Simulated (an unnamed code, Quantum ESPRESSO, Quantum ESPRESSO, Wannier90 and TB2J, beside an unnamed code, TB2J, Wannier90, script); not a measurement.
**TB2J couplings of CrBr2 against the force theorem without a model**

How far can couplings from a Wannier model of CrBr2 be trusted?

Main program and level: Quantum ESPRESSO, Wannier90 and TB2J, beside the unnamed code; PBE, plane waves, collinear spins.

This account leaves out most program logs.

In doubt: couplings from runs with rigid moments are approximate, which would bear on exchange couplings and what follows from them.

### 1. The starting structure

The structure is monoclinic, space group C2/m (No. 12). Conventional cell: a = 7.489 Å, b = 3.662 Å, c = 6.507 Å, α = 90.00°, β = 96.41°, γ = 90.00°. Cr has 6 Br at 2.55 to 3.20 Å nearest. Br has 3 Cr at 2.55 to 3.20 Å nearest. Farther neighbours and most contacts between anions are not listed.

The cell is taken from the Materials Project. The cell comes from a database of computed structures and need not be a phase that has been made.

### 2. Self-consistent run

Isotropic couplings come from the two spin channels of a collinear state, so this run has no spin–orbit coupling. It also sets the energy scale for the windows.

Starting order: parallel moments.

scf.in reads:

```
&control
  calculation = 'scf', prefix = 'w', outdir = './tmp', pseudo_dir = './pseudo'
/
&system
  ibrav = 0, nat = 3, ntyp = 2
  ecutwfc = 80
  occupations = 'smearing', smearing = 'fd', degauss = 0.003675
  nbnd = 21
  nspin = 2
  starting_magnetization(1) = 0.321
/
&electrons
  conv_thr = 1e-09, mixing_beta = 0.4, mixing_mode = 'plain', electron_maxstep = 100
/
CELL_PARAMETERS angstrom
 3.74466900 -1.83105500 0.00000000
 3.74466900 1.83105500 0.00000000
 -0.72684700 0.00000000 6.46594600
ATOMIC_SPECIES
 Cr 1.0 Cr.upf
 Br 1.0 Br.upf
ATOMIC_POSITIONS crystal
 Cr 0.00000000 0.00000000 0.00000000
 Br 0.64577400 0.64577400 0.23322800
 Br 0.35422600 0.35422600 0.76677200
K_POINTS automatic
 6 6 4 0 0 0
```

Started as:

```sh
> OMP_NUM_THREADS=1 mpirun -n 2 pw.x -nk 2 -in scf.in > scf.out
```

Read from the output:

- Fermi energy: 4.962 eV
- magnetization: 4 μB
- absolute magnetization: 4.22 μB

Spin moment in the sphere by atom:

```csv
atom,spin moment in the sphere (μB)
Cr1,3.53
Br2,-0.02
Br3,-0.02
```

The run ends ferromagnetic, in the typed pattern.

### 3. Non-self-consistent run

This interface needs every point of a uniform mesh, without symmetry, and many empty states for the outer window.

nscf.in reads:

```
&control
  calculation = 'nscf', prefix = 'w', outdir = './tmp', pseudo_dir = './pseudo', verbosity = 'low'
/
&system
  ibrav = 0, nat = 3, ntyp = 2
  ecutwfc = 80
  occupations = 'smearing', smearing = 'fd', degauss = 0.003675
  nbnd = 27
  nspin = 2
  starting_magnetization(1) = 0.321
  nosym = .true., noinv = .true.
/
&electrons
  conv_thr = 1e-09, mixing_beta = 0.4, mixing_mode = 'plain', electron_maxstep = 100, diago_full_acc = .true.
/
CELL_PARAMETERS angstrom
 3.74466900 -1.83105500 0.00000000
 3.74466900 1.83105500 0.00000000
 -0.72684700 0.00000000 6.46594600
ATOMIC_SPECIES
 Cr 1.0 Cr.upf
 Br 1.0 Br.upf
ATOMIC_POSITIONS crystal
 Cr 0.00000000 0.00000000 0.00000000
 Br 0.64577400 0.64577400 0.23322800
 Br 0.35422600 0.35422600 0.76677200
K_POINTS crystal
48
 0.0000000000 0.0000000000 0.0000000000 0.02083333
 0.0000000000 0.0000000000 0.3333333333 0.02083333
 0.0000000000 0.0000000000 0.6666666667 0.02083333
 ... (the rest of the uniform mesh)
```

Started as:

```sh
> OMP_NUM_THREADS=1 mpirun -n 2 pw.x -nk 2 -in nscf.in > nscf.out
```

Hardware: 2 MPI ranks.

### 4. The interface to Wannier90, spin up

Overlaps and projections are written for Wannier90; the same call with spin_component = 'down' serves the other channel.

pw2wan.in reads:

```
&inputpp
  outdir = './tmp', prefix = 'w', seedname = 'w_up'
  write_mmn = .true., write_amn = .true., spin_component = 'up'
/
```

Started as:

```sh
> OMP_NUM_THREADS=1 mpirun -n 2 pw2wannier90.x -in pw2wan.in > pw2wannier90_up.out
```

### 5. Wannier90, spin up

The subspace is chosen for smoothness across the zone with the frozen states kept; with no localisation steps the functions are the projections of the trial orbitals on that subspace.

w_up.win reads:

```
num_wann = 14
num_bands = 23
exclude_bands = 1-4
dis_win_max = 15.73
dis_froz_max = 7.2
dis_num_iter = 100
dis_conv_tol = 1e-7
dis_mix_ratio = 0.8
num_iter = 0
conv_tol = 1e-6
conv_window = 4
num_print_cycles = 50
guiding_centres = true
write_hr = true
write_xyz = true
begin projections
f=0.000000,0.000000,0.000000:s;d
f=0.645774,0.645774,0.233228:s;p
f=0.354226,0.354226,0.766772:s;p
end projections
begin unit_cell_cart
ang
 3.74466900 -1.83105500 0.00000000
 3.74466900 1.83105500 0.00000000
 -0.72684700 0.00000000 6.46594600
end unit_cell_cart
begin atoms_frac
Cr 0.00000000 0.00000000 0.00000000
Br 0.64577400 0.64577400 0.23322800
Br 0.35422600 0.35422600 0.76677200
end atoms_frac
mp_grid = 4 4 3
begin kpoints
 0.0000000000 0.0000000000 0.0000000000
 0.0000000000 0.0000000000 0.3333333333
 0.0000000000 0.0000000000 0.6666666667
 ... (the rest of the uniform mesh)
end kpoints
```

Started as:

```sh
> OMP_NUM_THREADS=1 mpirun -n 2 wannier90.x w_up > wannier90_up.out
```

Hardware: 2 MPI ranks.

Numbers from this step:

- gauge-invariant spread: 13.79 Å²
- diagonal spread: 0.005466 Å²
- off-diagonal spread: 4.232 Å²
- total spread: 18.02 Å²

Interpolated by postw90 (geninterp) along a path through the zone, the model misses the run's bands near the Fermi energy by 5.6 meV r.m.s. (23 meV at most).

### 6. Wannier90, spin down

w_dn.win is the same file as w_up.win; the overlaps are those of the other spin channel.

Started as:

```sh
> OMP_NUM_THREADS=1 mpirun -n 2 wannier90.x w_dn > wannier90_dn.out
```

Read from the output:

```
gauge-invariant spread : 15.20 Å²
diagonal spread        : 0.005289 Å²
off-diagonal spread    : 4.366 Å²
total spread           : 19.58 Å²
```

Interpolated by postw90 (geninterp) along a path through the zone, the model misses the run's bands near the Fermi energy by 2.4 meV r.m.s. (4.9 meV at most).

### 7. Couplings by TB2J, mesh 7×7×5

TB2J builds Green's functions from the two spin models and rotates the on-site exchange splitting of each magnetic atom.

Started as:

```sh
> OMP_NUM_THREADS=1 wann2J.py --posfile POSCAR --efermi 4.9620 --kmesh 7 7 5 --elements Cr --prefix_up w_up --prefix_down w_dn --emin -17.3 --nz 60 --rcut 8 --np 1 --output_path TB2J_results > tb2j.out
```

exchange.out, its first lines:

```text
==========================================================================================
Information:
Exchange parameters generated by TB2J 0.9.22
 Input from collinear Wannier90 data.
 Tight binding data from ./.
 Prefix of wannier function files:w_up and w_dn.
Warning: Please check if the noise level of Wannier function Hamiltonian to make sure it is much smaller than the exchange values.

Wannier90 WS interpolation: global ndegen Wigner-Seitz weights (scheme 1).

==========================================================================================
Cell (Angstrom):
3.74466900  -1.83105500  0.00000000
3.74466900  1.83105500  0.00000000
-0.72684700  0.00000000  6.46594600

==========================================================================================
Atoms:
(Note: charge and magmoms only count the wannier functions.)
Atom number        x             y             z       w_charge  w_magmom
Cr1             0.00000000    0.00000000    0.00000000    5.2367    4.0107
Br1             4.66689869    0.00000000    1.50803965    7.3818   -0.0050
Br2             2.09559231   -0.00000000    4.95790635    7.3819   -0.0053
Total                                                    20.0004    4.0004

==========================================================================================
Orbitals used in decomposition:
The name of the orbitals for the decomposition:
Cr1 : ['orb_1', 'orb_2', 'orb_3', 'orb_4', 'orb_5', 'orb_6']

==========================================================================================
Exchange:
    i      j          R        J_iso(meV)          vector          distance(A)
----------------------------------------------------------------------------------------
   Cr1   Cr1   ( -1,   1,   0) -4.1695   ( 0.000,  3.662,  0.000)  3.662
J_iso: -4.1695
Combined J tensor (meV) [J = Jiso*I + DMI_antisymmetric + Jani_symmetric]:
[[-4.169  0.     0.   ]
 [ 0.    -4.169  0.   ]
 [ 0.     0.    -4.169]]
----------------------------------------------------------------------------------------
   Cr1   Cr1   (  1,  -1,   0) -4.1695   ( 0.000, -3.662,  0.000)  3.662
J_iso: -4.1695
Combined J tensor (meV) [J = Jiso*I + DMI_antisymmetric + Jani_symmetric]:
[[-4.169  0.     0.   ]
 [ 0.    -4.169  0.   ]
 [ 0.     0.    -4.169]]
----------------------------------------------------------------------------------------
   Cr1   Cr1   ( -1,   0,   0) -2.0974   (-3.745,  1.831,  0.000)  4.168
J_iso: -2.0974
Combined J tensor (meV) [J = Jiso*I + DMI_antisymmetric + Jani_symmetric]:
[[-2.097  0.     0.   ]
 [ 0.    -2.097  0.   ]
 [ 0.     0.    -2.097]]
----------------------------------------------------------------------------------------
   Cr1   Cr1   (  0,  -1,   0) -2.0974   (-3.745, -1.831,  0.000)  4.168
J_iso: -2.0974
Combined J tensor (meV) [J = Jiso*I + DMI_antisymmetric + Jani_symmetric]:
[[-2.097  0.     0.   ]
 [ 0.    -2.097  0.   ]
```

### 8. The force theorem without a model

The same theorem can be summed over the plane-wave states with the whole exchange field, which needs no model and serves as the reference.

input.yaml reads:

```yaml
crystal:
  lattice:
    - [3.744669, -1.831055, 0.0]
    - [3.744669, 1.831055, 0.0]
    - [-0.726847, 0.0, 6.465946]
  atoms:
    - { symbol: Cr, position: [0.0, 0.0, 0.0], spin: 3.0 }
    - { symbol: Br, position: [0.645774, 0.645774, 0.233228] }
    - { symbol: Br, position: [0.354226, 0.354226, 0.766772] }
magnetization:
  spin_polarized: true
kpoints:
  mp_grid: { grid: [6, 6, 4] }
scf:
  occupations: { method: fermi_dirac, width: 0.1 }
  max_iter: 120
hamiltonian:
  xc: pbe
output:
  eigenstates:
    nscf_kmesh: { grid: [8, 8, 4] }
    top_band: c42
    exchange_couplings: { magnetic: [{ species: Cr }], moments: rigid }
```

Started as:

```sh
> dft run input.yaml --threads 2 --pin off --max-ram 5120MiB --backend cpu --events-out ev --progress --plain --runs-dir out
```

The job ended after 26 s (2 threads; peak memory 0.65 GiB; 51 s of CPU time).

Both sets by shell (meV; means, or a range where the pairs of a shell differ clearly):

```csv
pair,distance (Å),pairs,TB2J,without a model
Cr-Cr,3.662,2,-4.17,-3.91
Cr-Cr,4.168,4,-2.10,-2.20
Cr-Cr,6.507,2,0.0054,-0.00751
Cr-Cr,6.648,4,0.0123,-0.0216
Cr-Cr,7.324,2,-0.484,-0.226
Cr-Cr,7.367,4,0.0783,0.0531
```

### 9. What came out

| Item | Value |
| --- | --- |
| J of Cr-Cr at 3.662 Å, TB2J (E = −Σ J e·e, ordered pairs) | -4.17 meV |
| J of Cr-Cr at 3.662 Å, without a model | -3.91 meV |
| r.m.s. difference over the listed pairs | 7.9 % of the reference |

**Reading.** For the strongest shell of the reference, Cr-Cr at 3.662 Å, TB2J gives -4.17 meV and the sum without a model -3.91 meV; over all listed pairs the two differ by 7.9 % of the reference (r.m.s.). That is under the 25 % taken as the bar, though single shells miss by more. TB2J takes the on-site part of the exchange splitting and leaves out spin-dependent hoppings, so its couplings hang on the Wannier functions. The reference is free of that choice, but its convergence in the mesh wasn't tested. Potentials (norm-conserving and PAW), meshes and smearings (0.05 and 0.1 eV) differ too, and the largest site moments are 3.53 and 3.51 μB. Summed over the listed shells with the signs of this state, the reference couplings are negative, so they speak against it. Both rotate rigid moments at a frozen potential, which can miss size and sign. The typed state was kept; it was not shown to be the lowest, and a real sample may order otherwise.

[Logs and program files are shortened in this print: banners, set-up blocks, solver, clock and traceback lines can be left out without a mark of their own.]

[Logs are printed without paths, hosts, clocks, repeated set-up lines and the standing remarks that a program may print on its own settings, such as how far it seeks lower states.]

[Hosts, paths, dates, database ids (printed as entryN), source tags and the programs' standing remarks are cut or masked in the printed files.]

[Where a cell is said to come from a database of computed structures, the database is the Materials Project.]

[Lattice constants of own cells that a recipe calls measured were typed without a cited source.]

[This study's Quantum ESPRESSO runs used version 7.5.]
